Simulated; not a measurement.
# Magnetic state of Ba2CuTeO6 from several starts

A self-consistent run ends on one state, which hangs on the start. Several orders of Ba2CuTeO6 are therefore started and their energies compared.

Main program and level: unnamed code; PBEsol with U = 6 eV on Cu d; plane-wave spin-polarised DFT, collinear, default PAW files, self-consistent single point.

Most raw output is cut from this account.

## 1. Set-up

The cell holds 20 atoms: 4 Ba, 2 Cu, 2 Te and 12 O. Cell: a = 5.740 Å, b = 5.877 Å, c = 10.144 Å, α = 105.6°, β = 90.1°, γ = 119.2°.

## 2. Start 1: ferro ++

The first start has every moment pointing the same way.

input.yaml

```yaml
crystal:
  lattice:
    - [5.7399721597, 0.0, 0.0]
    - [-2.8673189873, 5.1303500474, 0.0]
    - [-0.0145053807, -3.1285267999, 9.6498166835]
  atoms:
    - { symbol: Ba, position: [0.12888974, 0.25741334, 0.37590949] }
    - { symbol: Ba, position: [0.87111026, 0.74258666, 0.62409051] }
    - { symbol: Ba, position: [0.71665213, 0.43143352, 0.14667728] }
    - { symbol: Ba, position: [0.28334787, 0.56856648, 0.85332272] }
    - { symbol: Cu, position: [0.5922805, 0.18610233, 0.78320736], spin: 1.0 }
    - { symbol: Cu, position: [0.4077195, 0.81389767, 0.21679264], spin: 1.0 }
    - { symbol: Te, position: [0.0, 0.0, 0.0] }
    - { symbol: Te, position: [0.5, 0.0, 0.5] }
    - { symbol: O, position: [0.36382024, 0.7286449, 0.59540379] }
    - { symbol: O, position: [0.63617976, 0.2713551, 0.40459621] }
    - { symbol: O, position: [0.28683359, 0.09686313, 0.88666504] }
    - { symbol: O, position: [0.16891391, 0.79250461, 0.36682444] }
    - { symbol: O, position: [0.81311001, 0.6320427, 0.87661663] }
    - { symbol: O, position: [0.19311232, 0.89909109, 0.10928847] }
    - { symbol: O, position: [0.62433488, 0.79255499, 0.36802349] }
    - { symbol: O, position: [0.80688768, 0.10090891, 0.89071153] }
    - { symbol: O, position: [0.83108609, 0.20749539, 0.63317556] }
    - { symbol: O, position: [0.71316641, 0.90313687, 0.11333496] }
    - { symbol: O, position: [0.18688999, 0.3679573, 0.12338337] }
    - { symbol: O, position: [0.37566512, 0.20744501, 0.63197651] }
magnetization:
  spin_polarized: true
kpoints:
  mp_grid: { grid: [6, 6, 4] }
hamiltonian:
  xc: pbesol
  hubbard:
    sites: [{ species: Cu, l: d, u_eff: 6.0 }]
    projectors: ortho-atomic
scf:
  occupations: { method: fermi_dirac, width: 0.1 }
checkpoint:
  write: ground.run
  compress: false
  write_wavefunctions: false
  write_every: 100000
```

Launch:

```
> dft run input.yaml --threads 32 --pin off --max-ram 92160MiB --backend cuda --events-out ev --progress --plain --runs-dir out --max-vram 78GiB
```

Run time: 9.6 s. Hardware: 1 × NVIDIA GB200 with 32 threads of Arm Neoverse V2, shared host; peak memory 1.8 GiB.

Site moment by atom:

```tsv
atom	site moment (μB)
Ba1	0.001
Ba2	0.001
Ba3	-0.001
Ba4	-0.001
Cu5	0.629
Cu6	0.629
Te7	0.010
Te8	-0.001
O9	0.002
O10	0.002
O11	0.044
O12	0.099
O13	0.031
O14	0.044
O15	0.099
O16	0.044
O17	0.099
O18	0.044
O19	0.031
O20	0.099
```

The run ends ferromagnetic, with moments up to 0.629 μB.

## 3. Start 2: antiferro +−

Now an order with opposed moments, at the same cutoff and smearing.

To compare like with like, the orbital state of the lowest run so far is carried over.

input.yaml: that of step 2 with these lines changed.

```diff
@@ -11,3 +11,3 @@
     - { symbol: Cu, position: [0.5922805, 0.18610233, 0.78320736], spin: 1.0 }
-    - { symbol: Cu, position: [0.4077195, 0.81389767, 0.21679264], spin: 1.0 }
+    - { symbol: Cu, position: [0.4077195, 0.81389767, 0.21679264], spin: -1.0 }
     - { symbol: Te, position: [0.0, 0.0, 0.0] }
@@ -33,3 +33,34 @@
   hubbard:
-    sites: [{ species: Cu, l: d, u_eff: 6.0 }]
+    occupation_matrices:
+      a4_more:
+        matrix:
+          - [0.9971, 0.0001, -0.0003, -0.0001, 0.0001]
+          - [0.0001, 0.9924, 0.0001, 0.0, -0.0039]
+          - [-0.0003, 0.0001, 0.9942, -0.004, 0.0]
+          - [-0.0001, 0.0, -0.004, 0.9934, -0.0001]
+          - [0.0001, -0.0039, 0.0, -0.0001, 0.9953]
+      a4_less:
+        matrix:
+          - [0.9965, 0.0029, -0.0009, -0.0009, 0.0016]
+          - [0.0029, 0.545, 0.0009, -0.002, -0.2492]
+          - [-0.0009, 0.0009, 0.9925, -0.0059, 0.0004]
+          - [-0.0009, -0.002, -0.0059, 0.9914, -0.0013]
+          - [0.0016, -0.2492, 0.0004, -0.0013, 0.8608]
+      a5_more:
+        matrix:
+          - [0.9971, 0.0001, -0.0003, -0.0001, 0.0001]
+          - [0.0001, 0.9924, 0.0001, 0.0, -0.0039]
+          - [-0.0003, 0.0001, 0.9942, -0.004, 0.0]
+          - [-0.0001, 0.0, -0.004, 0.9934, -0.0001]
+          - [0.0001, -0.0039, 0.0, -0.0001, 0.9953]
+      a5_less:
+        matrix:
+          - [0.9965, 0.0029, -0.0009, -0.0009, 0.0016]
+          - [0.0029, 0.545, 0.0009, -0.002, -0.2492]
+          - [-0.0009, 0.0009, 0.9925, -0.0059, 0.0004]
+          - [-0.0009, -0.002, -0.0059, 0.9914, -0.0013]
+          - [0.0016, -0.2492, 0.0004, -0.0013, 0.8608]
+    sites:
+      - { site: 4, l: d, u_eff: 6.0, starting_ns: [{ spin: up, occupation_matrix: a4_more }, { spin: down, occupation_matrix: a4_less }] }
+      - { site: 5, l: d, u_eff: 6.0, starting_ns: [{ spin: up, occupation_matrix: a5_less }, { spin: down, occupation_matrix: a5_more }] }
     projectors: ortho-atomic
@@ -37,2 +68,3 @@
   occupations: { method: fermi_dirac, width: 0.1 }
+  lower_state_search: "off"
 checkpoint:
```

Wall time 9.1 s (1 × NVIDIA GB200 with 32 threads); peak memory 1.8 GiB.

Site moment by atom:

```tsv
atom	site moment (μB)
Ba1	0.003
Ba2	-0.003
Ba3	0.001
Ba4	-0.001
Cu5	0.621
Cu6	-0.621
Te7	0.000
Te8	0.000
O9	-0.006
O10	0.006
O11	0.038
O12	-0.092
O13	0.001
O14	-0.039
O15	-0.091
O16	0.039
O17	0.092
O18	-0.038
O19	-0.001
O20	0.091
```

The run ends antiferromagnetic, with moments up to 0.621 μB, 0.918 meV an atom below the first run in free energy.

## 4. Run 3 (antiferro q=(1/2,0,0) +−+−)

Wavevectors q are in fractions of the reciprocal vectors of the first cell as typed.

The shells start from the occupation matrices of the lowest run so far, in the hope that the orders share one orbital state.

This order needs a doubled cell of 40 atoms.

input.yaml

```yaml
crystal:
  lattice:
    - [11.4799443194, 0.0, 0.0]
    - [-2.8673189873, 5.1303500474, 0.0]
    - [-0.0145053807, -3.1285267999, 9.6498166835]
  atoms:
    - { symbol: Ba, position: [0.06444487, 0.25741334, 0.37590949] }
    - { symbol: Ba, position: [0.56444487, 0.25741334, 0.37590949] }
    - { symbol: Ba, position: [0.43555513, 0.74258666, 0.62409051] }
    - { symbol: Ba, position: [0.93555513, 0.74258666, 0.62409051] }
    - { symbol: Ba, position: [0.358326065, 0.43143352, 0.14667728] }
    - { symbol: Ba, position: [0.858326065, 0.43143352, 0.14667728] }
    - { symbol: Ba, position: [0.141673935, 0.56856648, 0.85332272] }
    - { symbol: Ba, position: [0.641673935, 0.56856648, 0.85332272] }
[... 28 atom lines left out ...]
    - { symbol: O, position: [0.093444995, 0.3679573, 0.12338337] }
    - { symbol: O, position: [0.593444995, 0.3679573, 0.12338337] }
    - { symbol: O, position: [0.18783256, 0.20744501, 0.63197651] }
    - { symbol: O, position: [0.68783256, 0.20744501, 0.63197651] }
magnetization:
  spin_polarized: true
kpoints:
  mp_grid: { grid: [3, 6, 4] }
hamiltonian:
  xc: pbesol
  hubbard:
    occupation_matrices:
      a4_more:
        matrix:
          - [0.997, 0.0002, -0.0005, -0.0003, 0.0001]
          - [0.0002, 0.9916, 0.0001, 0.0, -0.0045]
          - [-0.0005, 0.0001, 0.994, -0.0043, 0.0]
          - [-0.0003, 0.0, -0.0043, 0.9931, -0.0001]
          - [0.0001, -0.0045, 0.0, -0.0001, 0.9949]
      a4_less:
        matrix:
          - [0.9967, 0.0031, -0.0006, -0.0005, 0.0017]
          - [0.0031, 0.5495, 0.0009, -0.0022, -0.248]
          - [-0.0006, 0.0009, 0.9929, -0.0054, 0.0004]
          - [-0.0005, -0.0022, -0.0054, 0.9922, -0.0014]
          - [0.0017, -0.248, 0.0004, -0.0014, 0.8608]
      a5_more:
        matrix:
          - [0.997, 0.0002, -0.0005, -0.0003, 0.0001]
          - [0.0002, 0.9916, 0.0001, 0.0, -0.0045]
          - [-0.0005, 0.0001, 0.994, -0.0043, 0.0]
          - [-0.0003, 0.0, -0.0043, 0.9931, -0.0001]
          - [0.0001, -0.0045, 0.0, -0.0001, 0.9949]
      a5_less:
        matrix:
          - [0.9967, 0.0031, -0.0006, -0.0005, 0.0017]
          - [0.0031, 0.5495, 0.0009, -0.0022, -0.248]
          - [-0.0006, 0.0009, 0.9929, -0.0054, 0.0004]
          - [-0.0005, -0.0022, -0.0054, 0.9922, -0.0014]
          - [0.0017, -0.248, 0.0004, -0.0014, 0.8608]
    sites:
      - { site: 8, l: d, u_eff: 6.0, starting_ns: [{ spin: up, occupation_matrix: a4_more }, { spin: down, occupation_matrix: a4_less }] }
      - { site: 9, l: d, u_eff: 6.0, starting_ns: [{ spin: up, occupation_matrix: a4_less }, { spin: down, occupation_matrix: a4_more }] }
      - { site: 10, l: d, u_eff: 6.0, starting_ns: [{ spin: up, occupation_matrix: a5_more }, { spin: down, occupation_matrix: a5_less }] }
      - { site: 11, l: d, u_eff: 6.0, starting_ns: [{ spin: up, occupation_matrix: a5_less }, { spin: down, occupation_matrix: a5_more }] }
    projectors: ortho-atomic
scf:
  occupations: { method: fermi_dirac, width: 0.1 }
  lower_state_search: "off"
checkpoint:
  write: ground.run
  compress: false
  write_wavefunctions: false
  write_every: 100000
```

It took 6.8 s on 1 × NVIDIA GB200 with 32 threads; peak memory 2.7 GiB; 1.7 min of CPU time.

Site moment by element, in μB:

```tsv
element	atoms	mean	spread (r.m.s.)	least	largest
Ba	8	0.000	0.000	0.000	0.000
Cu	4	0.000	0.621	-0.621	0.621
Te	4	0.000	0.001	-0.001	0.001
O	24	0.000	0.058	-0.096	0.096
```

The atoms farthest from the mean of their element:

```tsv
atom	x, y, z (Å)	site moment (μB)
Cu12	5.74, 3.50, 2.09	-0.621
Cu11	0.00, 3.50, 2.09	0.621
Cu10	8.59, -1.50, 7.56	-0.621
Cu9	2.85, -1.50, 7.56	0.621
O23	-1.31, 2.92, 3.54	0.096
O33	4.17, -0.92, 6.11	0.096
O34	9.91, -0.92, 6.11	-0.096
O24	4.43, 2.92, 3.54	-0.096
```

The run ends antiferromagnetic, with moments up to 0.621 μB, 0.839 meV an atom below the first run in free energy.

## 5. Start 4: antiferro q=(1/2,0,0) +−−+

The density is converged from the given moments; the state reached depends on that start.

The shells start from the occupation matrices of the lowest run so far, in the hope that the orders share one orbital state.

This order needs a doubled cell of 40 atoms.

input.yaml: that of step 4 with these lines changed.

```diff
@@ -16,4 +16,4 @@
     - { symbol: Cu, position: [0.79614025, 0.18610233, 0.78320736], spin: -1.0 }
-    - { symbol: Cu, position: [0.20385975, 0.81389767, 0.21679264], spin: 1.0 }
-    - { symbol: Cu, position: [0.70385975, 0.81389767, 0.21679264], spin: -1.0 }
+    - { symbol: Cu, position: [0.20385975, 0.81389767, 0.21679264], spin: -1.0 }
+    - { symbol: Cu, position: [0.70385975, 0.81389767, 0.21679264], spin: 1.0 }
     - { symbol: Te, position: [0.0, 0.0, 0.0] }
@@ -85,4 +85,4 @@
       - { site: 9, l: d, u_eff: 6.0, starting_ns: [{ spin: up, occupation_matrix: a4_less }, { spin: down, occupation_matrix: a4_more }] }
-      - { site: 10, l: d, u_eff: 6.0, starting_ns: [{ spin: up, occupation_matrix: a5_more }, { spin: down, occupation_matrix: a5_less }] }
-      - { site: 11, l: d, u_eff: 6.0, starting_ns: [{ spin: up, occupation_matrix: a5_less }, { spin: down, occupation_matrix: a5_more }] }
+      - { site: 10, l: d, u_eff: 6.0, starting_ns: [{ spin: up, occupation_matrix: a5_less }, { spin: down, occupation_matrix: a5_more }] }
+      - { site: 11, l: d, u_eff: 6.0, starting_ns: [{ spin: up, occupation_matrix: a5_more }, { spin: down, occupation_matrix: a5_less }] }
     projectors: ortho-atomic
```

Elapsed: 7.5 s, on 1 × NVIDIA GB200 with 32 threads; peak memory 2.7 GiB; 1.8 min of CPU time.

The run ends antiferromagnetic, with moments up to 0.614 μB, 1.89 meV an atom below the first run in free energy.

## 6. Order 5, typed as antiferro q=(0,1/2,1/2) +−−+

A self-consistent run from these starting moments shows which magnetic state they lead to.

To compare like with like, the orbital state of the lowest run so far is carried over.

This order needs a doubled cell of 40 atoms.

This run holds the same structure in another cell (a 11.480 → 5.740 Å, b 5.877 → 11.754 Å, c 10.144 → 10.268 Å, α 105.6 → 72.1°, β 90.1 → 106.3°).

input.yaml

```yaml
crystal:
  lattice:
    - [5.7399721597, 0.0, 0.0]
    - [-5.7346379746, 10.2607000948, 0.0]
    - [-2.881824368, 2.0018232475, 9.6498166835]
  atoms:
    - { symbol: Ba, position: [0.12888974, 0.940751925, 0.37590949] }
    - { symbol: Ba, position: [0.12888974, 0.440751925, 0.37590949] }
    - { symbol: Ba, position: [0.87111026, 0.059248075, 0.62409051] }
    - { symbol: Ba, position: [0.87111026, 0.559248075, 0.62409051] }
    - { symbol: Ba, position: [0.71665213, 0.14237812, 0.14667728] }
    - { symbol: Ba, position: [0.71665213, 0.64237812, 0.14667728] }
    - { symbol: Ba, position: [0.28334787, 0.85762188, 0.85332272] }
    - { symbol: Ba, position: [0.28334787, 0.35762188, 0.85332272] }
[... 28 atom lines left out ...]
    - { symbol: O, position: [0.18688999, 0.122286965, 0.12338337] }
    - { symbol: O, position: [0.18688999, 0.622286965, 0.12338337] }
    - { symbol: O, position: [0.37566512, 0.78773425, 0.63197651] }
    - { symbol: O, position: [0.37566512, 0.28773425, 0.63197651] }
magnetization:
  spin_polarized: true
kpoints:
  mp_grid: { grid: [6, 3, 3] }
hamiltonian:
  xc: pbesol
  hubbard:
    occupation_matrices:
      a4_more:
        matrix:
          - [0.997, 0.0002, -0.0005, -0.0002, 0.0001]
          - [0.0002, 0.9908, 0.0001, 0.0, -0.005]
          - [-0.0005, 0.0001, 0.9938, -0.0044, 0.0]
          - [-0.0002, 0.0, -0.0044, 0.9931, -0.0001]
          - [0.0001, -0.005, 0.0, -0.0001, 0.9945]
      a4_less:
        matrix:
          - [0.9967, 0.0033, -0.0006, -0.0004, 0.0019]
          - [0.0033, 0.553, 0.0012, -0.0021, -0.247]
          - [-0.0006, 0.0012, 0.9934, -0.005, 0.0006]
          - [-0.0004, -0.0021, -0.005, 0.9924, -0.0013]
          - [0.0019, -0.247, 0.0006, -0.0013, 0.8609]
      a5_more:
        matrix:
          - [0.997, 0.0002, -0.0005, -0.0002, 0.0001]
          - [0.0002, 0.9908, 0.0001, 0.0, -0.005]
          - [-0.0005, 0.0001, 0.9938, -0.0044, 0.0]
          - [-0.0002, 0.0, -0.0044, 0.9931, -0.0001]
          - [0.0001, -0.005, 0.0, -0.0001, 0.9945]
      a5_less:
        matrix:
          - [0.9967, 0.0033, -0.0006, -0.0004, 0.0019]
          - [0.0033, 0.553, 0.0012, -0.0021, -0.247]
          - [-0.0006, 0.0012, 0.9934, -0.005, 0.0006]
          - [-0.0004, -0.0021, -0.005, 0.9924, -0.0013]
          - [0.0019, -0.247, 0.0006, -0.0013, 0.8609]
    sites:
      - { site: 8, l: d, u_eff: 6.0, starting_ns: [{ spin: up, occupation_matrix: a4_more }, { spin: down, occupation_matrix: a4_less }] }
      - { site: 9, l: d, u_eff: 6.0, starting_ns: [{ spin: up, occupation_matrix: a4_less }, { spin: down, occupation_matrix: a4_more }] }
      - { site: 10, l: d, u_eff: 6.0, starting_ns: [{ spin: up, occupation_matrix: a5_less }, { spin: down, occupation_matrix: a5_more }] }
      - { site: 11, l: d, u_eff: 6.0, starting_ns: [{ spin: up, occupation_matrix: a5_more }, { spin: down, occupation_matrix: a5_less }] }
    projectors: ortho-atomic
scf:
  occupations: { method: fermi_dirac, width: 0.1 }
  lower_state_search: "off"
checkpoint:
  write: ground.run
  compress: false
  write_wavefunctions: false
  write_every: 100000
```

It took 6.1 s on 1 × NVIDIA GB200 with 32 threads; peak memory 2.4 GiB; 87 s of CPU time.

The run ends antiferromagnetic, with moments up to 0.624 μB, 0.369 meV an atom below the first run in free energy.

## 7. Order 6, typed as antiferro +−

The same order again, its shells started from the orbital state of the lowest run.

input.yaml

```yaml
crystal:
  lattice:
    - [5.7399721597, 0.0, 0.0]
    - [-2.8673189873, 5.1303500474, 0.0]
    - [-0.0145053807, -3.1285267999, 9.6498166835]
  atoms:
    - { symbol: Ba, position: [0.12888974, 0.25741334, 0.37590949] }
    - { symbol: Ba, position: [0.87111026, 0.74258666, 0.62409051] }
    - { symbol: Ba, position: [0.71665213, 0.43143352, 0.14667728] }
    - { symbol: Ba, position: [0.28334787, 0.56856648, 0.85332272] }
    - { symbol: Cu, position: [0.5922805, 0.18610233, 0.78320736], spin: 1.0 }
    - { symbol: Cu, position: [0.4077195, 0.81389767, 0.21679264], spin: -1.0 }
    - { symbol: Te, position: [0.0, 0.0, 0.0] }
    - { symbol: Te, position: [0.5, 0.0, 0.5] }
    - { symbol: O, position: [0.36382024, 0.7286449, 0.59540379] }
    - { symbol: O, position: [0.63617976, 0.2713551, 0.40459621] }
    - { symbol: O, position: [0.28683359, 0.09686313, 0.88666504] }
    - { symbol: O, position: [0.16891391, 0.79250461, 0.36682444] }
    - { symbol: O, position: [0.81311001, 0.6320427, 0.87661663] }
    - { symbol: O, position: [0.19311232, 0.89909109, 0.10928847] }
    - { symbol: O, position: [0.62433488, 0.79255499, 0.36802349] }
    - { symbol: O, position: [0.80688768, 0.10090891, 0.89071153] }
    - { symbol: O, position: [0.83108609, 0.20749539, 0.63317556] }
    - { symbol: O, position: [0.71316641, 0.90313687, 0.11333496] }
    - { symbol: O, position: [0.18688999, 0.3679573, 0.12338337] }
    - { symbol: O, position: [0.37566512, 0.20744501, 0.63197651] }
magnetization:
  spin_polarized: true
kpoints:
  mp_grid: { grid: [6, 6, 4] }
hamiltonian:
  xc: pbesol
  hubbard:
    occupation_matrices:
      a4_more:
        matrix:
          - [0.997, 0.0002, -0.0005, -0.0002, 0.0001]
          - [0.0002, 0.9908, 0.0001, 0.0, -0.005]
          - [-0.0005, 0.0001, 0.9938, -0.0044, 0.0]
          - [-0.0002, 0.0, -0.0044, 0.9931, -0.0001]
          - [0.0001, -0.005, 0.0, -0.0001, 0.9945]
      a4_less:
        matrix:
          - [0.9967, 0.0033, -0.0006, -0.0004, 0.0019]
          - [0.0033, 0.553, 0.0012, -0.0021, -0.247]
          - [-0.0006, 0.0012, 0.9934, -0.005, 0.0006]
          - [-0.0004, -0.0021, -0.005, 0.9924, -0.0013]
          - [0.0019, -0.247, 0.0006, -0.0013, 0.8609]
      a5_more:
        matrix:
          - [0.997, 0.0002, -0.0005, -0.0002, 0.0001]
          - [0.0002, 0.9908, 0.0001, 0.0, -0.005]
          - [-0.0005, 0.0001, 0.9938, -0.0044, 0.0]
          - [-0.0002, 0.0, -0.0044, 0.9931, -0.0001]
          - [0.0001, -0.005, 0.0, -0.0001, 0.9945]
      a5_less:
        matrix:
          - [0.9967, 0.0033, -0.0006, -0.0004, 0.0019]
          - [0.0033, 0.553, 0.0012, -0.0021, -0.247]
          - [-0.0006, 0.0012, 0.9934, -0.005, 0.0006]
          - [-0.0004, -0.0021, -0.005, 0.9924, -0.0013]
          - [0.0019, -0.247, 0.0006, -0.0013, 0.8609]
    sites:
      - { site: 4, l: d, u_eff: 6.0, starting_ns: [{ spin: up, occupation_matrix: a4_more }, { spin: down, occupation_matrix: a4_less }] }
      - { site: 5, l: d, u_eff: 6.0, starting_ns: [{ spin: up, occupation_matrix: a5_less }, { spin: down, occupation_matrix: a5_more }] }
    projectors: ortho-atomic
scf:
  occupations: { method: fermi_dirac, width: 0.1 }
  lower_state_search: "off"
checkpoint:
  write: ground.run
  compress: false
  write_wavefunctions: false
  write_every: 100000
```

It took 8.5 s on 1 × NVIDIA GB200 with 32 threads; peak memory 1.8 GiB.

The run ends antiferromagnetic, with moments up to 0.621 μB, 0.918 meV an atom below the first run in free energy.

It ends on the same state as the earlier run of this order.

[end of part 1 of 2]

[Logs and program files are shortened in this print: banners, set-up blocks, solver, clock and traceback lines can be left out without a mark of their own.]

[Logs are printed without paths, hosts, clocks, repeated set-up lines and the standing remarks that a program may print on its own settings, such as how far it seeks lower states.]

[Hosts, paths, dates, database ids (printed as entryN), source tags and the programs' standing remarks are cut or masked in the printed files.]

[Where a cell is said to come from a database of computed structures, the database is the Materials Project.]
